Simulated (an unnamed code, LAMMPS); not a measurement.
# A frame of liquid Na(Cl,F) from 900 K, run at 600 K (116 atoms) in motion

Aim: follow a frame of liquid Na(Cl,F) from 900 K, run at 600 K (116 atoms) for a short time with forces from DFT, then look at structure and electrons in the last frame.

Main program and level: unnamed code; Kohn-Sham DFT, PBE, PAW (set soft_2), plane waves.

## Step 1: Starting point

The cell holds 116 atoms: 58 Na, 27 Cl and 31 F. Its edges and angles: a = 13.922 Å, b = 13.922 Å, c = 13.922 Å, α = 90.0°, β = 90.0°, γ = 90.0°. 116 atoms (58 Na, 27 Cl, 31 F) placed at random at 1.77 g/cm³, melted at 1800 K for 10 ps at fixed volume with the Lennard-Jones and Coulomb ion parameters for SPC/E (Joung and Cheatham, J. Phys. Chem. B 112, 9020 (2008)), full charges. Snapshot at the end of a hold of 20 ps at 900 K and fixed volume.

What the set-up can't give: The network of bonds at the start is that of the classical potential that made the cell, and needn't be the one that DFT or experiment would give. The cell was made at 900 K but the dynamics is set to 600 K: the trajectory isn't one at 900 K. The ion parameters were fitted for water, not for melts, so the starting structure of this cell may lie well off the real melt's. Only the Γ point is sampled, in a cell whose shortest periodic width is 14 Å.

## Step 2: Making the structure

A classical potential supplies the starting structure, since it reaches far longer times than DFT.

This step: classical MD, Lennard-Jones and Coulomb ion parameters for SPC/E (Joung and Cheatham, J. Phys. Chem. B 112, 9020 (2008)), full charges (LAMMPS 22 Jul 2025 - Update 4).

in.lmp reads:

```
# melt-quench of Na58Cl27F31
units metal
atom_style charge
boundary p p p
region box block 0 13.9220 0 13.9220 0 13.9220
create_box 3 box
mass 1 22.9898   # Na
mass 2 35.4500   # Cl
mass 3 18.9984   # F
create_atoms 1 random 58 373842 NULL overlap 2.06 maxtry 2000
create_atoms 2 random 27 373849 NULL overlap 2.06 maxtry 2000
create_atoms 3 random 31 373856 NULL overlap 2.06 maxtry 2000
pair_style lj/cut/coul/long 9.0
pair_modify mix arithmetic tail yes
pair_coeff 1 1 0.015292 2.1595   # Na
pair_coeff 2 2 0.000554 4.8305   # Cl
pair_coeff 3 3 0.000321 4.0215   # F
set type 1 charge 1
set type 2 charge -1
set type 3 charge -1
kspace_style pppm 1.0e-4
neigh_modify delay 0 every 1 check yes
thermo_style custom step time temp pe press density
thermo_modify norm yes
timestep 0.002
thermo 100
min_style cg
minimize 1e-4 1e-4 200 2000
reset_timestep 0
velocity all create 1800 373843 mom yes dist gaussian
fix lim all nve/limit 0.05
fix lan all langevin 1800 1800 0.2 373844 zero yes
thermo 500
run 1000 post no
# [... 10 lines left out ...]
compute msd all msd com yes
thermo 2500
fix md all nvt temp 900 900 0.2
run 10000 post no
print "== T900: mean square displacement over the hold $(c_msd[4]:%.2f) A^2"
unfix md
uncompute msd
write_dump all custom T900.dump id type xs ys zs modify sort id
```

Run with:

```
$ lmp -in in.lmp -log none -nocite
```

Numbers of over 12 decimals in the logs are rounded to 6 here.

Log:

```text
LAMMPS (22 Jul 2025 - Update 4)
Created orthogonal box = (0 0 0) to (13.922 13.922 13.922)
Created 58 atoms
Created 27 atoms
Created 31 atoms
PPPM initialization ...
  G vector (1/distance) = 0.31347611
  grid = 10 10 10
  estimated relative force accuracy = 6.7936197e-05
   Step          Time           Temp          PotEng         Press         Density
         0   0              0              1.5094433      987255.35      1.7719954
        76   0.152          0             -4.2728032     -2659.0361      1.7719954
76 steps with 116 atoms
Minimization stats:
  Stopping criterion = energy tolerance
[... 18 lines left out ...]
5000 steps with 116 atoms
   Step          Time           Temp          PotEng         Press         Density
[... 5 lines left out ...]
2500 steps with 116 atoms
   Step          Time           Temp          PotEng         Press         Density
[... 2 lines left out ...]
     12500   25             866.01752     -4.201437       1602.2158      1.7719954
     15000   30             987.96956     -4.2064721      4095.9037      1.7719954
     17500   35             981.52347     -4.1948133      6081.4356      1.7719954
     18500   37             892.79124     -4.1927994      4542.1913      1.7719954
10000 steps with 116 atoms
== T900: mean square displacement over the hold 10.04 A^2
```

## Step 3: Dynamics at 600 K

A Langevin thermostat couples each atom to a heat bath, at the price of damped dynamics. The time step is 1.0 fs.

input.yaml reads:

```yaml
crystal:
  lattice:
    - [13.922, 0.0, 0.0]
    - [0.0, 13.922, 0.0]
    - [0.0, 0.0, 13.922]
  atoms:
    - { symbol: Na, position: [0.44884, 0.82588, 0.43752] }
    - { symbol: Na, position: [0.50871, 0.34535, 0.58957] }
    - { symbol: Na, position: [0.93829, 0.90919, 0.53545] }
    - { symbol: Na, position: [0.08415, 0.56338, 0.79149] }
    - { symbol: Na, position: [0.21639, 0.0358, 0.86884] }
    - { symbol: Na, position: [0.94458, 0.66531, 0.50963] }
    - { symbol: Na, position: [0.92173, 0.60207, 0.70526] }
    - { symbol: Na, position: [0.68524, 0.91659, 0.4374] }
    - { symbol: Na, position: [0.5092, 0.69028, 0.88489] }
    - { symbol: Na, position: [0.74233, 0.36955, 0.49043] }
    - { symbol: Na, position: [0.37776, 0.06526, 0.41005] }
    - { symbol: Na, position: [0.81635, 0.76224, 0.95209] }
    - { symbol: Na, position: [0.25355, 0.79188, 0.79154] }
    - { symbol: Na, position: [0.22093, 0.53571, 0.15297] }
    - { symbol: Na, position: [0.04259, 0.22049, 0.13796] }
    - { symbol: Na, position: [0.62717, 0.4827, 0.76899] }
    - { symbol: Na, position: [0.98959, 0.1822, 0.52356] }
    - { symbol: Na, position: [0.50741, 0.40907, 0.02642] }
    - { symbol: Na, position: [0.96949, 0.97319, 0.98641] }
    - { symbol: Na, position: [0.75391, 0.21965, 0.02194] }
    - { symbol: Na, position: [0.69747, 0.97595, 0.87944] }
    - { symbol: Na, position: [0.97137, 0.37419, 0.36474] }
    - { symbol: Na, position: [0.41366, 0.1803, 0.04474] }
    - { symbol: Na, position: [0.34758, 0.48321, 0.8473] }
    - { symbol: Na, position: [0.18598, 0.29842, 0.36384] }
    - { symbol: Na, position: [0.35537, 0.61012, 0.64572] }
    - { symbol: Na, position: [0.89703, 0.07175, 0.75558] }
    - { symbol: Na, position: [0.48378, 0.90207, 0.66254] }
    - { symbol: Na, position: [0.9622, 0.37054, 0.60886] }
    - { symbol: Na, position: [0.7352, 0.79242, 0.68394] }
    - { symbol: Na, position: [0.69656, 0.64258, 0.43541] }
    - { symbol: Na, position: [0.28289, 0.72138, 0.09556] }
    - { symbol: Na, position: [0.47358, 0.95876, 0.88434] }
    - { symbol: Na, position: [0.06232, 0.24617, 0.78182] }
    - { symbol: Na, position: [0.37176, 0.20707, 0.80753] }
    - { symbol: Na, position: [0.16549, 0.78796, 0.57422] }
    - { symbol: Na, position: [0.89356, 0.55076, 0.98708] }
    - { symbol: Na, position: [0.62056, 0.97721, 0.22271] }
    - { symbol: Na, position: [0.193, 0.47126, 0.53952] }
    - { symbol: Na, position: [0.18651, 0.73595, 0.37228] }
    - { symbol: Na, position: [0.87696, 0.12043, 0.34271] }
    - { symbol: Na, position: [0.03356, 0.71716, 0.00599] }
    - { symbol: Na, position: [0.24236, 0.05288, 0.63837] }
    - { symbol: Na, position: [0.21734, 0.26235, 0.60479] }
    - { symbol: Na, position: [0.26215, 0.03441, 0.11937] }
    - { symbol: Na, position: [0.51274, 0.29159, 0.291] }
    - { symbol: Na, position: [0.91517, 0.89935, 0.34023] }
    - { symbol: Na, position: [0.01813, 0.56996, 0.18791] }
    - { symbol: Na, position: [0.24051, 0.3447, 0.9884] }
    - { symbol: Na, position: [0.71065, 0.43161, 0.17719] }
    - { symbol: Na, position: [0.59711, 0.09473, 0.53539] }
    - { symbol: Na, position: [0.76094, 0.70857, 0.24711] }
    - { symbol: Na, position: [0.97611, 0.81176, 0.77521] }
    - { symbol: Na, position: [0.09988, 0.0529, 0.35996] }
    - { symbol: Na, position: [0.78275, 0.29291, 0.76435] }
    - { symbol: Na, position: [0.60007, 0.23018, 0.82907] }
    - { symbol: Na, position: [0.38068, 0.54353, 0.36772] }
    - { symbol: Na, position: [0.48551, 0.65427, 0.17218] }
    - { symbol: Cl, position: [0.41651, 0.08325, 0.21418] }
    - { symbol: Cl, position: [0.55717, 0.50483, 0.31546] }
    - { symbol: Cl, position: [0.41574, 0.15327, 0.63681] }
    - { symbol: Cl, position: [0.26671, 0.92384, 0.33483] }
    - { symbol: Cl, position: [0.20408, 0.42273, 0.74143] }
    - { symbol: Cl, position: [0.29525, 0.32547, 0.17015] }
    - { symbol: Cl, position: [0.92181, 0.37536, 0.14726] }
    - { symbol: Cl, position: [0.59184, 0.77746, 0.55856] }
    - { symbol: Cl, position: [0.67903, 0.65102, 0.82369] }
    - { symbol: Cl, position: [0.93852, 0.43816, 0.81556] }
    - { symbol: Cl, position: [0.74557, 0.97806, 0.06711] }
    - { symbol: Cl, position: [0.35057, 0.39327, 0.45983] }
    - { symbol: Cl, position: [0.3758, 0.54777, 0.03886] }
    - { symbol: Cl, position: [0.13278, 0.5165, 0.98278] }
    - { symbol: Cl, position: [0.58179, 0.76286, 0.30233] }
    - { symbol: Cl, position: [0.41916, 0.82742, 0.0192] }
    - { symbol: Cl, position: [0.13755, 0.48294, 0.3273] }
    - { symbol: Cl, position: [0.77813, 0.01382, 0.59495] }
    - { symbol: Cl, position: [0.84014, 0.52617, 0.35706] }
    - { symbol: Cl, position: [0.67632, 0.36645, 0.9412] }
    [... 32 atom lines left out ...]
    - { symbol: F, position: [0.48633, 0.12824, 0.8983] }
    - { symbol: F, position: [0.77763, 0.9945, 0.3251] }
    - { symbol: F, position: [0.26504, 0.15195, 0.9773] }
    - { symbol: F, position: [0.10226, 0.71426, 0.71608] }
    - { symbol: F, position: [0.05858, 0.21373, 0.31893] }
    - { symbol: F, position: [0.89399, 0.68179, 0.09872] }
kpoints:
  mp_grid: { grid: [1, 1, 1] }
hamiltonian:
  xc: pbe
scf:
  occupations: { method: fixed }
output:
  forces: true
md:
  timestep: 1.0
  n_steps: 53
  ensemble: nvt_langevin
  temperature: 600
  initial_velocities: maxwell_boltzmann
  seed: 4754
```

Run with:

```
$ dft run input.yaml --threads 4 --pin off --max-ram 8192MiB --backend cpu --events-out ev --progress --plain --runs-dir out
```

Log:

```text
Warning: md: disabling space-group detection — thermal motion breaks the input geometry's symmetry, so no spatial operation reduces the k-mesh or symmetrises the density; time reversal is kept, so that k and −k are solved as one point where they differ and the mesh holds both, and exact exchange and, on two spinor components, a DFT+U term hold to it where the run has them: [...]
Engine: dft, aarch64-unknown-linux-gnu
Pseudopotentials: kind: paw
Pseudopotential: Na, paw, valence charge 9, recommended cutoff 420 eV (normal), Na.paw
Pseudopotential: Cl, paw, valence charge 7, recommended cutoff 420 eV (normal), Cl.paw
Pseudopotential: F, paw, valence charge 7, recommended cutoff 420 eV (normal), F.paw
[... 5 lines on functional and potentials left out ...]
Crystal: 116 atoms, lattice volume = 2698.391 Å³
Basis set: ecut = 420 eV, 52635 PW (Γ), exchange–correlation on 192×192×192 points (8 copies of the dense FFT grid, shifted against one another)
Bands: 580, of which v1, the nominal top of the filled ones, is band 464 counted from 1 (463 counted from 0)
Symmetry: 1 space group operations
k-points: 1
[... 7 lines on functional and potentials left out ...]
Initial density: superposition of atomic densities (neutral atoms: chi_scale 0, normalization atom), corrected by the library's trained network
Initial wavefunctions: pseudopotential atomic-orbital guess
Functional: x = pbe(κ = 0.804, μ = 0.219515), c = pbe(β = 0.066725)
SCF iter   1: F=—  HF=-140574.005091 eV  |F-HF|=—  |Δ(HF+E_count)|=         —  Δρ=1.01e-3  dr2=6.17e-2  ethr=1.77e-3  ⟨swp⟩=5.0  Hψ=1700  notcnv=0  defer=112
preconditioner: auto → Resta (q_TF=auto, 2.284 Å⁻¹)  ε∞=2.0  [insulator: Δε(μ)=3.470 eV  Ē_g=19.891 eV  n_scr=514 (ndim 8)  ℏωp=20.4 eV  f_vac=0.251  ε∞_Penn≈2.0]
SCF iter   2: F=—  HF=-140573.960336 eV  |F-HF|=—  |Δ(HF+E_count)|=   4.48e-2  Δρ=5.36e-4  dr2=1.30e-2  ethr=6.65e-6  ⟨swp⟩=2.0  Hψ=1085  notcnv=0  defer=114
SCF iter   3: F=—  HF=-140573.959541 eV  |F-HF|=—  |Δ(HF+E_count)|=   7.96e-4  Δρ=2.74e-4  dr2=3.74e-3  ethr=1.40e-6  ⟨swp⟩=3.0  Hψ=706  notcnv=0  defer=114
SCF iter   4: F=—  HF=-140573.959516 eV  |F-HF|=—  |Δ(HF+E_count)|=   2.47e-5  Δρ=1.50e-4  dr2=5.45e-4  ethr=4.03e-7  ⟨swp⟩=2.0  Hψ=704  notcnv=0  defer=114
SCF iter   5: F=—  HF=-140573.959402 eV  |F-HF|=—  |Δ(HF+E_count)|=   1.14e-4  Δρ=4.91e-5  dr2=5.92e-5  ethr=5.88e-8  ⟨swp⟩=2.0  Hψ=867  notcnv=0  defer=114
SCF iter   6: F=—  HF=-140573.962323 eV  |F-HF|=—  |Δ(HF+E_count)|=   2.92e-3  Δρ=1.83e-5  dr2=8.59e-6  ethr=6.38e-9  ⟨swp⟩=2.0  Hψ=1042  notcnv=0  defer=109
SCF iter   7: F=—  HF=-140573.962329 eV  |F-HF|=—  |Δ(HF+E_count)|=   5.91e-6  Δρ=1.35e-5  dr2=3.35e-6  ethr=9.26e-10  ⟨swp⟩=2.0  Hψ=830  notcnv=0  defer=109
SCF iter   8: F=—  HF=-140573.962329 eV  |F-HF|=—  |Δ(HF+E_count)|=   7.22e-8  Δρ=2.31e-6  dr2=1.16e-7  ethr=3.61e-10  ⟨swp⟩=2.0  Hψ=830  notcnv=0  defer=109
SCF iter   9: F=-140573.962329 eV  HF=-140573.962329 eV  |F-HF|=2.73e-8  |Δ(HF+E_count)|=   2.07e-7  Δρ=1.68e-6  dr2=5.01e-8  ethr=1.08e-11  ⟨swp⟩=4.0  Hψ=1513  notcnv=0
SCF 1 converged in 9 iterations: F = -140573.962329 eV  dr2 = 5.01e-8
  greatest PAW one-centre occupation: 0.999 electrons in one spin orbital (limit 2), on the Na atom at site 16 (counted from 0), in its partial waves of l = 0
md step     0: t =     0.00 fs  T =   594.8 K  F+E_penalty+E_count = -140573.96232893 eV  E_kin = 8.918940 eV  (9 SCF iters)
[...]
md step     1: t =     1.00 fs  T =   598.7 K  F+E_penalty+E_count = -140573.99651635 eV  E_kin = 8.976423 eV  (8 SCF iters)
[...]
md step     2: t =     2.00 fs  T =   603.2 K  F+E_penalty+E_count = -140574.02868259 eV  E_kin = 9.044014 eV  (8 SCF iters)
md step     3: t =     3.00 fs  T =   607.1 K  F+E_penalty+E_count = -140574.05870513 eV  E_kin = 9.102341 eV  (8 SCF iters)
md step     4: t =     4.00 fs  T =   604.9 K  F+E_penalty+E_count = -140574.08448106 eV  E_kin = 9.069489 eV  (8 SCF iters)
md step     5: t =     5.00 fs  T =   605.6 K  F+E_penalty+E_count = -140574.10554925 eV  E_kin = 9.080666 eV  (5 SCF iters)
md step     6: t =     6.00 fs  T =   622.2 K  F+E_penalty+E_count = -140574.12288163 eV  E_kin = 9.329281 eV  (5 SCF iters)
md step     7: t =     7.00 fs  T =   630.8 K  F+E_penalty+E_count = -140574.13730577 eV  E_kin = 9.457737 eV  (5 SCF iters)
md step     8: t =     8.00 fs  T =   646.7 K  F+E_penalty+E_count = -140574.15097844 eV  E_kin = 9.696034 eV  (5 SCF iters)
md step     9: t =     9.00 fs  T =   650.8 K  F+E_penalty+E_count = -140574.16074877 eV  E_kin = 9.758468 eV  (5 SCF iters)
md step    10: t =    10.00 fs  T =   669.2 K  F+E_penalty+E_count = -140574.16164614 eV  E_kin = 10.033466 eV  (8 SCF iters)
md step    11: t =    11.00 fs  T =   666.4 K  F+E_penalty+E_count = -140574.15606701 eV  E_kin = 9.992627 eV  (5 SCF iters)
md step    12: t =    12.00 fs  T =   662.6 K  F+E_penalty+E_count = -140574.14488099 eV  E_kin = 9.934416 eV  (5 SCF iters)
md step    13: t =    13.00 fs  T =   663.5 K  F+E_penalty+E_count = -140574.12614667 eV  E_kin = 9.948597 eV  (5 SCF iters)
md step    14: t =    14.00 fs  T =   669.9 K  F+E_penalty+E_count = -140574.10003720 eV  E_kin = 10.044227 eV  (5 SCF iters)
md step    15: t =    15.00 fs  T =   654.1 K  F+E_penalty+E_count = -140574.06938880 eV  E_kin = 9.808150 eV  (5 SCF iters)
md step    16: t =    16.00 fs  T =   640.0 K  F+E_penalty+E_count = -140574.03558558 eV  E_kin = 9.596647 eV  (5 SCF iters)
md step    17: t =    17.00 fs  T =   629.5 K  F+E_penalty+E_count = -140573.99926034 eV  E_kin = 9.438259 eV  (5 SCF iters)
md step    18: t =    18.00 fs  T =   614.5 K  F+E_penalty+E_count = -140573.96350548 eV  E_kin = 9.214143 eV  (5 SCF iters)
md step    19: t =    19.00 fs  T =   623.1 K  F+E_penalty+E_count = -140573.92964933 eV  E_kin = 9.342679 eV  (5 SCF iters)
md step    20: t =    20.00 fs  T =   634.9 K  F+E_penalty+E_count = -140573.89785031 eV  E_kin = 9.520156 eV  (8 SCF iters)
md step    21: t =    21.00 fs  T =   634.1 K  F+E_penalty+E_count = -140573.87181732 eV  E_kin = 9.508528 eV  (5 SCF iters)
md step    22: t =    22.00 fs  T =   619.0 K  F+E_penalty+E_count = -140573.85461064 eV  E_kin = 9.281290 eV  (5 SCF iters)
md step    23: t =    23.00 fs  T =   625.4 K  F+E_penalty+E_count = -140573.84046568 eV  E_kin = 9.377912 eV  (5 SCF iters)
[...]
md step    46: t =    46.00 fs  T =   665.0 K  F+E_penalty+E_count = -140574.27580290 eV  E_kin = 9.971082 eV  (5 SCF iters)
md step    47: t =    47.00 fs  T =   672.8 K  F+E_penalty+E_count = -140574.28951694 eV  E_kin = 10.088047 eV  (5 SCF iters)
md step    48: t =    48.00 fs  T =   683.1 K  F+E_penalty+E_count = -140574.29734114 eV  E_kin = 10.243046 eV  (5 SCF iters)
md step    49: t =    49.00 fs  T =   673.3 K  F+E_penalty+E_count = -140574.29965159 eV  E_kin = 10.094903 eV  (5 SCF iters)
md step    50: t =    50.00 fs  T =   672.7 K  F+E_penalty+E_count = -140574.29702515 eV  E_kin = 10.087154 eV  (8 SCF iters)
md step    51: t =    51.00 fs  T =   674.9 K  F+E_penalty+E_count = -140574.29122289 eV  E_kin = 10.120206 eV  (5 SCF iters)
md step    52: t =    52.00 fs  T =   670.7 K  F+E_penalty+E_count = -140574.28432112 eV  E_kin = 10.056376 eV  (5 SCF iters)
[...]
md step    53: t =    53.00 fs  T =   680.7 K  F+E_penalty+E_count = -140574.27574063 eV  E_kin = 10.206170 eV  (8 SCF iters)
SCF converged after 8 iterations
Free energy (F): -140574.275741 eV
Harris-Foulkes:  -140574.275741 eV  (|F-HF|=6.93e-9)
Internal energy: -140574.275741 eV  (E = F + TS)
E sigma→0 (E₀):  -140574.275741 eV
Fermi energy:    0.439580 eV
--- Per-component energies (eV) ---
  E_band       = -15670.309022
  E_kinetic    = 17764.651054
  E_local      = -119490.098117  (includes V_loc(G=0)·N_el)
  E_nonlocal   = 9712.409187
  E_hartree    = 45011.883161
  E_xc         = -7664.981251
  E_vxc        = -9416.262152  (∫ρ·V_xc dr)
  E_paw        = -39273.442690  (= ΣΔE_a)
  E_vpaw       = -4264.839085  (= ΣTr[D̂ρ^β])
  E_aug_tail   = 0.064385  (compensation charges beyond the density's cutoff)
  E_ewald      = -46634.761469
  E_smearing   = -0.000000  (= −TS)
  E_closure    = -0.000000  (closes the sum)
  Σ components = -140574.275741   (vs F -140574.275741, Δ=0.00e0)
--- Forces (eV/Å), atoms counted from 1 ---
  atom   1  Na     0.69279277     0.04753480    -0.37737202
  atom   2  Na    -0.08597510    -0.11778876    -0.04416627
  atom   3  Na    -0.12718592    -0.48857310    -0.35060684
  atom   4  Na    -0.23367217    -0.52597858     0.09427692
  atom   5  Na    -0.26897493     0.15290760     0.34334627
  atom   6  Na     0.00547409     0.44283918     0.10223000
  atom   7  Na    -0.32016033    -0.16074255    -0.53623048
  atom   8  Na     0.37356428     0.10068057    -0.37806269
  atom   9  Na     0.69816705     0.39332380     0.29693502
  atom  10  Na    -0.27782403    -0.00204969     0.03014513
  atom  11  Na     0.18394480     0.34970675    -0.42189990
  atom  12  Na    -0.03311470     0.36741071     0.08261725
  atom  13  Na     0.16897124     0.18774182     0.11802779
  atom  14  Na     0.08337316    -0.01457437     0.06494708
[...]
atom 115  F      0.33396917    -0.41385941     0.15273709
  atom 116  F      0.26984008    -0.04389600    -0.27134774
  max |Σ_I F_I| component: 4.45e-5 eV/Å
--- MD trajectory: 53 steps, t = 0.0 → 53.0 fs ---
  final state: T = 680.7 K   F+E_penalty+E_count = -140574.27574063 eV   E_kin = 10.206170 eV
```

Run time: 20 min. Hardware: 4 threads of Arm Neoverse V2, shared host; peak memory 3.9 GiB.

The program notes that it switched symmetry off.

The trajectory, sampled:

```
time (fs)  T (K)  potential (meV/atom)
      0.0    595                   0.0
      4.0    605                  -1.1
      7.0    631                  -1.5
     11.0    666                  -1.7
     14.0    670                  -1.2
     18.0    615                   0.0
     21.0    634                   0.8
     25.0    633                   1.3
     28.0    608                   1.5
     32.0    619                   0.9
     35.0    635                   0.3
     39.0    646                  -0.9
     42.0    659                  -1.8
     46.0    665                  -2.7
     49.0    673                  -2.9
     53.0    681                  -2.7
```

Mean square displacement from the first frame to the last: Na 0.13 Å², Cl 0.13 Å², F 0.11 Å².

The mean square displacement by time lag:

```
time lag (fs)  Cl (Å²)   F (Å²)  Na (Å²)
          1.0   5.5e-5   7.3e-5   6.6e-5
          2.0   2.2e-4   2.9e-4   2.6e-4
          3.0   5.0e-4   6.5e-4   5.9e-4
          4.0   8.8e-4  0.00115  0.00104
          6.0  0.00198  0.00256  0.00233
          7.0  0.00268  0.00346  0.00317
          8.0  0.00350  0.00449  0.00412
          9.0  0.00441  0.00563  0.00519
         10.0  0.00543  0.00689  0.00639
         11.0  0.00655  0.00825  0.00770
         12.0  0.00777  0.00973  0.00912
         15.0   0.0120   0.0147   0.0141
         16.0   0.0136   0.0166   0.0159
         17.0   0.0153   0.0185   0.0179
         18.0   0.0171   0.0205   0.0199
         19.0   0.0190   0.0225   0.0221
         20.0   0.0209   0.0247   0.0243
         21.0   0.0230   0.0268   0.0266
         23.0   0.0274   0.0314   0.0315
         24.0   0.0297   0.0337   0.0341
         25.0   0.0321   0.0361   0.0367
         27.0   0.0371   0.0410   0.0423
```

Over the second half of 53 fs the temperature averages 650 K, rising from about 610 to 676 K (means over the first and last quarter of that half). From first frame to last Na has the largest mean square displacement, 0.13 Å² at the end; the farthest move is 0.60 Å. The run spans 0.05 ps, too short for its means to be equilibrium values.

[end of part 1 of 2]

[Logs are printed without paths, hosts, clocks, repeated set-up lines and the standing remarks that a program may print on its own settings, such as how far it seeks lower states.]

[Hosts, paths, dates, database ids (printed as entryN), source tags and the programs' standing remarks are cut or masked in the printed files.]
